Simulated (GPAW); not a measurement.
# Monolayer T-HfS2, strain -3 %: surface electronic structure

Wanted: the bands by layer, the work function or ionisation potential, and valence spectra of monolayer T-HfS2, strain -3 %. Spin–orbit coupling is left out of the bands unless a step names it.

Method: DFT, PBEsol, PAW datasets of GPAW, plane waves, scalar-relativistic, in GPAW 26.7.0.

### Step 1. The starting structure

The cell holds 3 atoms: 2 S and 1 Hf. Cell: a = 3.530 Å, b = 3.530 Å, c = 17.859 Å, α = 90.0°, β = 90.0°, γ = 120.0°. It derives from HfS2. How the cell was made: sheets cut from a layered crystal; 1 sheet; biaxial strain (%): -3. Regions: L1, 1 atom (1 S); L2, 1 atom (1 Hf); L3, 1 atom (1 S). Vacuum lies along c.

As a file:

```xyz
3
Lattice="3.5305 0.0000 0.0000 -1.7652 3.0575 0.0000 0.0000 0.0000 17.8588" Properties=species:S:1:pos:R:3
S     0.0000    2.0383   10.3588
Hf    0.0000    0.0000    8.9294
S     1.7652    1.0192    7.5000
```

### Step 2. Relaxation

Levels and vacuum steps follow bond lengths, so the atoms are relaxed first.

Contents of run.py:

```python
import json
import numpy as np
from ase import Atoms
from ase.parallel import paropen
from gpaw import GPAW, PW, FermiDirac, Mixer, MixerDif, setup_paths
from ase.constraints import FixAtoms
from ase.optimize import BFGS

setup_paths.insert(0, '.')
atoms = Atoms(['S', 'Hf', 'S'],
              cell=[[3.530474, 0.0, 0.0], [-1.765237, 3.05748, 0.0], [0.0, 0.0, 17.858806]],
              scaled_positions=[[0.333333, 0.666667, 0.580039], [0.0, 0.0, 0.5], [0.666667, 0.333333, 0.419961]],
              pbc=(True, True, True))
params = dict(mode=PW(420),
              xc='PBEsol',
              kpts={'size': (6, 6, 1), 'gamma': True},
              occupations=FermiDirac(0.02),
              nbands=-8,
              maxiter=200,
              txt='gs.txt',
              mixer=Mixer(0.05, 8, 80))
atoms.calc = calc = GPAW(**params)
opt = BFGS(atoms, trajectory='relax.traj', logfile='relax.log')
done = opt.run(fmax=0.03, steps=45)
atoms.get_potential_energy()
ef = calc.get_fermi_level()
nk, ns = len(calc.get_ibz_k_points()), calc.get_number_of_spins()
out = dict(free=atoms.get_potential_energy(force_consistent=True), ef=ef, nel=calc.get_number_of_electrons(), cell=atoms.cell[:], frac=atoms.get_scaled_positions(wrap=False),
           eig=[[calc.get_eigenvalues(k, s) for k in range(nk)] for s in range(ns)], forces=atoms.get_forces(apply_constraint=False), done=bool(done))
out['v'] = calc.get_electrostatic_potential().mean(axis=(0, 1))
with paropen('out.json', 'w') as f:
    json.dump(out, f, default=lambda a: a.tolist())
```

Started as:

```sh
gpaw-setup -f PBEsol S > setup.log
gpaw-setup -f PBEsol Hf > setup.log
OMP_NUM_THREADS=1 mpirun -n 2 gpaw python run.py > run.log
```

Numbers of over 12 decimals in the logs are rounded to 6 here.

Output:

```text
__  _  _
 | _ |_)|_||  |
 |__||  | ||/\| - 26.7.0

units:  Angstrom and eV
cores:  2
OpenMP: True

Versions:

Paths:
        _gpaw.cpython-312-x86_64-linux-gnu.so

Git-hashes:

OMP_NUM_THREADS: 1

Environment variables:
  GPAW_CPUPY:          False
  GPAW_DEBUG:          False
  GPAW_MPI_BACKEND:    cgpaw
  GPAW_MPI_OPTIONS:    None
  GPAW_NO_C_EXTENSION: False
  GPAW_NO_GPU_MPI:     False
  GPAW_TRACE:          False
  GPAW_USE_GPUS:       False

Input parameters:
  mode=PW(ecut=420.0),
  kpts=MonkhorstPack(size=(6, 6, 1), gamma=True),
  maxiter=200,
  mixer=Pulay(name='pulay', nmaxold=8, beta=0.05, weight=80, sigma=0.015, g_ss=None),
  nbands=-8,
  occupations=Occupations(name='fermi-dirac', width=0.02, fixmagmom=False),
  xc=XC(name='PBEsol')

Diagonalizing LCAO Hamiltonian
Converting LCAO to pw mode

         S

       Hf
            S

Atoms  # Å, Bohr magnetons
|   | symbol |         x |        y |         z |    initial magnetic moments |
|---|--------|-----------|----------|-----------|-----------------------------|
| 0 |      S | -0.000002 | 2.038321 | 10.358804 | ( 0.0000,  0.0000,  0.0000) |
| 1 |     Hf |  0.000000 | 0.000000 |  8.929403 | ( 0.0000,  0.0000,  0.0000) |
| 2 |      S |  1.765239 | 1.019159 |  7.500002 | ( 0.0000,  0.0000,  0.0000) |

Unit cell  # Å
| periodic |         x |        y |         z |   lengths |     angles |
|----------|-----------|----------|-----------|-----------|------------|
|      yes |  3.530474 | 0.000000 |  0.000000 |  3.530474 |  90.000000 |
|      yes | -1.765237 | 3.057480 |  0.000000 |  3.530474 |  90.000000 |
|      yes |  0.000000 | 0.000000 | 17.858806 | 17.858806 | 120.000001 |

Number of symmetries: 2
Symmetry operations  # r_c * U_cc + t_c -> r_c
|   | kind |            matrix            |
|---|------|------------------------------|
| 0 |  E   |  1, 0, 0,  0, 1, 0,  0, 0, 1 |
| 1 |  i   | -1, 0, 0,  0,-1, 0,  0, 0,-1 |

BZ-sampling:
  Number of BZ points: 36
  Number of IBZ points: 20

  Monkhorst-Pack size: [6, 6, 1]
  Monkhorst-Pack shift: [0.083333, 0.083333, 0.0]

K-points  # in reciprocal-cell coordinates
|     |                                coordinates |     weight |
|-----|--------------------------------------------|------------|
|   0 | (  0.00000000,   0.00000000,   0.00000000) | 0.02777778 |
|   1 | (  0.00000000,   0.16666667,   0.00000000) | 0.05555556 |
|   2 | (  0.00000000,   0.33333333,   0.00000000) | 0.05555556 |
|   3 | (  0.00000000,   0.50000000,   0.00000000) | 0.02777778 |
|   4 | (  0.16666667,  -0.33333333,   0.00000000) | 0.05555556 |
|   5 | (  0.16666667,  -0.16666667,   0.00000000) | 0.05555556 |
|   6 | (  0.16666667,   0.00000000,   0.00000000) | 0.05555556 |
|   7 | (  0.16666667,   0.16666667,   0.00000000) | 0.05555556 |
|   8 | (  0.16666667,   0.33333333,   0.00000000) | 0.05555556 |
|   9 | (  0.16666667,   0.50000000,   0.00000000) | 0.05555556 |
| ... |                                            |            |
|  19 | (  0.50000000,   0.50000000,   0.00000000) | 0.02777778 |

Plane wave coefficients: 3792
Cutoff: 420.0 eV

Spin-components: 1 (collinear spins)
Bands:           20
Projectors:      16
Spin-degeneracy: 2
Datatype:        complex128

  Storage: CPU
  Wave functions: 24_070_400 bytes (12_035_200 per core)
  Projectors: 27_680_960 bytes (13_840_480 per core)

Parallelization:
  kpt:    2
  domain: 1
  band:   1

Density:
  Valence electrons: 24.0
  Components: 1
  Grid points: [18 18 90]
  Charge: 0.0  # |e|

Potential:
  Grid points: [18 18 90]

species:
  S:
    name:    Sulfur
    Z:       16.0
    valence: 6
    core:    10
    charge:  0.0  # [|e|]
    compensation charges:
      type: gauss
      rc: 0.24  # [Å]
      lmax: 2
    cutoffs:
      filter: 1.77  # [Å]
      core: 1.66  # [Å]
    projectors
    | kind |    occ | energy [eV] | rcut [Å] |
    |------|--------|-------------|----------|
    |   3s |  2.000 |     -17.192 |    0.974 |
    |   3p |  4.000 |      -6.978 |    0.979 |
    |    s |        |      10.020 |    0.974 |
    |    p |        |      20.234 |    0.979 |
    |    d |        |       0.000 |    0.900 |

    Using partial waves for S as LCAO basis

  Hf:
    name:    Hafnium
    Z:       72.0
    valence: 12
    core:    60
    charge:  0.0  # [|e|]
    compensation charges:
      type: gauss
      rc: 0.41  # [Å]
      lmax: 2
    cutoffs:
      filter: 2.36  # [Å]
      core: 4.02  # [Å]
    projectors
    | kind |    occ | energy [eV] | rcut [Å] |
    |------|--------|-------------|----------|
    |   5s |  2.000 |     -66.855 |    1.397 |
    |   6s |  2.000 |      -5.120 |    1.397 |
    |   5p |  6.000 |     -35.615 |    1.307 |
    |   6p |  0.000 |      -1.375 |    1.307 |
    |   5d |  2.000 |      -2.724 |    1.334 |
    |    d |        |      24.487 |    1.334 |

    Using partial waves for Hf as LCAO basis

Reference energy: -431442.773977  # eV

eigensolver:
  PPCG
  Converge bands: occupied
  niter=2

density mixing:
  Pulay-Mixer
  Linear mixing parameters: 0.05
  Old densities: 8
  Fourier metric: weight=80, sigma=0.015

occupation numbers:
  Fermi-Dirac:
    width: 0.0200  # eV

poisson solver:
  ecut: 3360.0  # eV

xc functional:
  name: PBEsol with 2 nearest neighbor stencil

Initialization done in: 3.089 s

convergence criteria:
- Maximum [total energy] change in last 3 cyles: 0.0005 eV / valence electron
- Maximum integral of absolute [dens]ity change: 0.0001 electrons / valence electron
- Maximum integral of absolute [eigenst]ate change: 4e-08 eV^2 / valence electron
maximum number of iterations: 200

SCF iterations
|iter     |     time |      energy | eigst |  dens |
|---------|----------|-------------|-------|-------|
|iter:   1|          |  -22.134138 | +0.03 |       |
|iter:   2|          |  -22.005286 | -1.50 | -1.05 |
|iter:   3|          |  -21.466547 | -1.31 | -1.10 |
|iter:   4|          |  -21.438376 | -2.21 | -1.43 |
|iter:   5|          |  -21.431106 | -2.22 | -1.52 |
|iter:   6|          |  -21.452646 | -2.48 | -1.75 |
|iter:   7|          |  -21.433613 | -2.72 | -1.90 |
|iter:   8|          |  -21.433585 | -4.04 | -2.76 |
|iter:   9|          |  -21.433350c| -4.22 | -2.84 |
|iter:  10|          |  -21.433357c| -5.17 | -3.45 |
|iter:  11|          |  -21.433356c| -5.77 | -3.64 |
|iter:  12|          |  -21.433355c| -6.12 | -3.91 |
|iter:  13|          |  -21.433355c| -6.76 | -4.40c|
|iter:  14|          |  -21.433355c| -7.02 | -4.45c|
|iter:  15|          |  -21.433355c| -7.47c| -4.63c|

Converged in 15 steps
SCF loop duration: 23.354 s (1.557 s/step)
[...]
|iter:   9|          |  -21.444728c| -6.83 | -4.22c|
|iter:  10|          |  -21.444728c| -7.52c| -4.41c|

Converged in 10 steps
SCF loop duration: 14.179 s (1.418 s/step)
Energy contributions relative to reference atoms: (reference = -431442.773977)

Energy contributions:
  Kinetic:          29.905614
  Coulomb:         -30.764371
  Zero:             -0.346497
  External:          0.000000
  Xc:              -20.239475
  Entropy:          -0.000000
  Spinorbit:         0.000000
  ----------------------------
  Free energy:     -21.444728
  Extrapolated:    -21.444728

dipole moment: (-6.413792, -11.109012, 0.000050)  # |e|*Ang

Fermi level: -1.819
Eigenvalues  # (at kpt = [0.000, 0.000, 0.000])
| band index |      eig [eV] | occ [0-2] |
|------------|---------------|-----------|
[...]
|        ... |               |           |
[...]
Gap: 0.964 eV
Transition (v -> c):
  (s=0, k=0, n=11, [0.00, 0.00, 0.00]) -> (s=0, k=19, n=12, [0.50, 0.50, 0.00])
Direct/indirect transitions are different
Direct gap: 1.922 eV
Transition at: (s=0, k=0, n=11, [0.00, 0.00, 0.00])

Forces  # eV/Ang
|        x |        y |        z |
|----------|----------|----------|
|  0.00001 |  0.00002 |  0.51964 |  # S    0
|  0.00000 |  0.00000 |  0.00000 |  # Hf   1
| -0.00001 | -0.00002 | -0.51964 |  # S    2

Force computation time: 0.090  # s

         S

       Hf
            S

Atoms  # Å, Bohr magnetons
|   | symbol |         x |         y |         z |    initial magnetic moments |
|---|--------|-----------|-----------|-----------|-----------------------------|
| 0 |      S | -0.000001 |  2.038323 | 10.402308 | ( 0.0000,  0.0000,  0.0000) |
| 1 |     Hf | -0.000000 | -0.000000 |  8.929403 | ( 0.0000,  0.0000,  0.0000) |
| 2 |      S |  1.765238 |  1.019157 |  7.456498 | ( 0.0000,  0.0000,  0.0000) |

Unit cell  # Å
| periodic |         x |        y |         z |   lengths |     angles |
|----------|-----------|----------|-----------|-----------|------------|
|      yes |  3.530474 | 0.000000 |  0.000000 |  3.530474 |  90.000000 |
|      yes | -1.765237 | 3.057480 |  0.000000 |  3.530474 |  90.000000 |
|      yes |  0.000000 | 0.000000 | 17.858806 | 17.858806 | 120.000001 |

Initialization done in: 0.308 s

convergence criteria:
- Maximum [total energy] change in last 3 cyles: 0.0005 eV / valence electron
- Maximum integral of absolute [dens]ity change: 0.0001 electrons / valence electron
- Maximum integral of absolute [eigenst]ate change: 4e-08 eV^2 / valence electron
maximum number of iterations: 200

SCF iterations
|iter     |     time |      energy | eigst |  dens |
|---------|----------|-------------|-------|-------|
|iter:   1|          |  -21.550272 | -1.84 |       |
|iter:   2|          |  -21.529985 | -3.73 | -1.85 |
|iter:   3|          |  -21.482615 | -2.48 | -1.94 |
|iter:   4|          |  -21.476160 | -3.66 | -2.30 |
|iter:   5|          |  -21.467070 | -3.12 | -2.54 |
|iter:   6|          |  -21.466943c| -3.18 | -2.51 |
|iter:   7|          |  -21.465324c| -3.87 | -2.54 |
|iter:   8|          |  -21.465263c| -4.68 | -3.05 |
|iter:   9|          |  -21.465267c| -5.63 | -3.64 |
|iter:  10|          |  -21.465264c| -6.63 | -3.74 |
|iter:  11|          |  -21.465262c| -6.59 | -3.94 |
|iter:  12|          |  -21.465262c| -7.41c| -4.58c|

Converged in 12 steps
SCF loop duration: 19.050 s (1.588 s/step)
Energy contributions relative to reference atoms: (reference = -431442.773977)

Energy contributions:
  Kinetic:          25.763362
  Coulomb:         -27.339616
  Zero:             -0.344099
  External:          0.000000
  Xc:              -19.544909
  Entropy:          -0.000000
  Spinorbit:         0.000000
  ----------------------------
  Free energy:     -21.465262
  Extrapolated:    -21.465262

dipole moment: (-6.415674, -11.112272, -0.000067)  # |e|*Ang

Fermi level: -1.785
Eigenvalues  # (at kpt = [0.000, 0.000, 0.000])
| band index |      eig [eV] | occ [0-2] |
|------------|---------------|-----------|
[...]
|        ... |               |           |
[...]
Gap: 0.859 eV
Transition (v -> c):
  (s=0, k=0, n=11, [0.00, 0.00, 0.00]) -> (s=0, k=19, n=12, [0.50, 0.50, 0.00])
Direct/indirect transitions are different
Direct gap: 1.919 eV
Transition at: (s=0, k=0, n=11, [0.00, 0.00, 0.00])

Forces  # eV/Ang
|        x |        y |        z |
|----------|----------|----------|
|  0.00000 |  0.00001 |  0.07521 |  # S    0
|  0.00000 |  0.00000 |  0.00000 |  # Hf   1
| -0.00000 | -0.00001 | -0.07521 |  # S    2

Force computation time: 0.129  # s

         S

       Hf
            S

Atoms  # Å, Bohr magnetons
|   | symbol |         x |         y |         z |    initial magnetic moments |
|---|--------|-----------|-----------|-----------|-----------------------------|
| 0 |      S | -0.000000 |  2.038323 | 10.408064 | ( 0.0000,  0.0000,  0.0000) |
| 1 |     Hf | -0.000000 | -0.000000 |  8.929403 | ( 0.0000,  0.0000,  0.0000) |
| 2 |      S |  1.765237 |  1.019157 |  7.450742 | ( 0.0000,  0.0000,  0.0000) |

Unit cell  # Å
| periodic |         x |        y |         z |   lengths |     angles |
|----------|-----------|----------|-----------|-----------|------------|
|      yes |  3.530474 | 0.000000 |  0.000000 |  3.530474 |  90.000000 |
|      yes | -1.765237 | 3.057480 |  0.000000 |  3.530474 |  90.000000 |
|      yes |  0.000000 | 0.000000 | 17.858806 | 17.858806 | 120.000001 |

Initialization done in: 0.319 s

convergence criteria:
- Maximum [total energy] change in last 3 cyles: 0.0005 eV / valence electron
- Maximum integral of absolute [dens]ity change: 0.0001 electrons / valence electron
- Maximum integral of absolute [eigenst]ate change: 4e-08 eV^2 / valence electron
maximum number of iterations: 200

SCF iterations
|iter     |     time |      energy | eigst |  dens |
|---------|----------|-------------|-------|-------|
|iter:   1|          |  -21.468162c| -3.39 |       |
|iter:   2|          |  -21.467565c| -5.28 | -2.62 |
|iter:   3|          |  -21.466179c| -4.00 | -2.71 |
|iter:   4|          |  -21.465992c| -5.17 | -3.06 |
|iter:   5|          |  -21.465720c| -4.66 | -3.31 |
|iter:   6|          |  -21.465681c| -4.94 | -3.29 |
|iter:   7|          |  -21.465668c| -6.16 | -3.51 |
|iter:   8|          |  -21.465665c| -6.34 | -3.76 |
|iter:   9|          |  -21.465665c| -7.13 | -4.37c|
|iter:  10|          |  -21.465665c| -7.73c| -4.62c|

Converged in 10 steps
SCF loop duration: 13.737 s (1.374 s/step)
Energy contributions relative to reference atoms: (reference = -431442.773977)

Energy contributions:
  Kinetic:          25.056298
  Coulomb:         -26.750125
  Zero:             -0.343896
  External:          0.000000
  Xc:              -19.427941
  Entropy:          -0.000000
  Spinorbit:         0.000000
  ----------------------------
  Free energy:     -21.465665
  Extrapolated:    -21.465665

dipole moment: (-6.416023, -11.112877, -0.000018)  # |e|*Ang

Fermi level: -1.788
Eigenvalues  # (at kpt = [0.000, 0.000, 0.000])
| band index |      eig [eV] | occ [0-2] |
|------------|---------------|-----------|
[...]
|        ... |               |           |
[...]
|         12 |        -0.271 |     0.000 |
|         13 |        -0.271 |     0.000 |
|         14 |         0.283 |     0.000 |
|         15 |         3.099 |     0.000 |
|         16 |         3.420 |     0.000 |
|         17 |         3.420 |     0.000 |
|         18 |         3.649 |     0.000 |
|         19 |         3.976 |     0.000 |

Gap: 0.842 eV
Transition (v -> c):
  (s=0, k=0, n=11, [0.00, 0.00, 0.00]) -> (s=0, k=19, n=12, [0.50, 0.50, 0.00])
Direct/indirect transitions are different
Direct gap: 1.918 eV
Transition at: (s=0, k=0, n=11, [0.00, 0.00, 0.00])

Forces  # eV/Ang
|        x |        y |        z |
|----------|----------|----------|
|  0.00000 |  0.00001 | -0.01007 |  # S    0
|  0.00000 |  0.00000 |  0.00000 |  # Hf   1
| -0.00000 | -0.00001 |  0.01007 |  # S    2

Force computation time: 0.100  # s
```

Elapsed: 77 s, on 2 MPI ranks of Intel Xeon at 2.80GHz (Skylake/Cascade Lake), shared host.

Relaxation path:

```csv
step,energy less that of the first step (eV),largest force (eV/Å)
1,0.0000,0.6647
2,-0.0114,0.5196
3,-0.0319,0.0752
4,-0.0323,0.0101
```

The atoms that moved most (Å):

```
atom     dx     dy      dz  length
  S3  0.000  0.000  -0.049   0.049
  S1  0.000  0.000   0.049   0.049
```

The relaxed structure:

```xyz
3
Lattice="3.5305 0.0000 0.0000 -1.7652 3.0575 0.0000 0.0000 0.0000 17.8588" Properties=species:S:1:pos:R:3
S     0.0000    2.0383   10.4081
Hf    0.0000    0.0000    8.9294
S     1.7652    1.0192    7.4507
```

A gap read on the k-mesh alone can miss the band edges.

This step gave:

* free energy: -21.47 eV
* Fermi energy: -1.788 eV
* gap on the k-mesh: 0.8416 eV
* ionisation potential, upper face: 6.140 eV
* upper vacuum level less the lowest empty level (Kohn–Sham affinity): 5.298 eV
* ionisation potential, lower face: 6.140 eV

The relaxation ends 11 meV an atom lower, with a reported largest force of 0.010 eV/Å.

[end of part 1 of 2]

[Logs are printed without paths, hosts, clocks, repeated set-up lines and the standing remarks that a program may print on its own settings, such as how far it seeks lower states.]

[Hosts, paths, dates, database ids (printed as entryN), source tags and the programs' standing remarks are cut or masked in the printed files.]

[Maps of the electrostatic potential energy from the unnamed code leave out the sawtooth potential of an applied field or a dipole correction, so their vacuum need not be flat; work functions include it.]
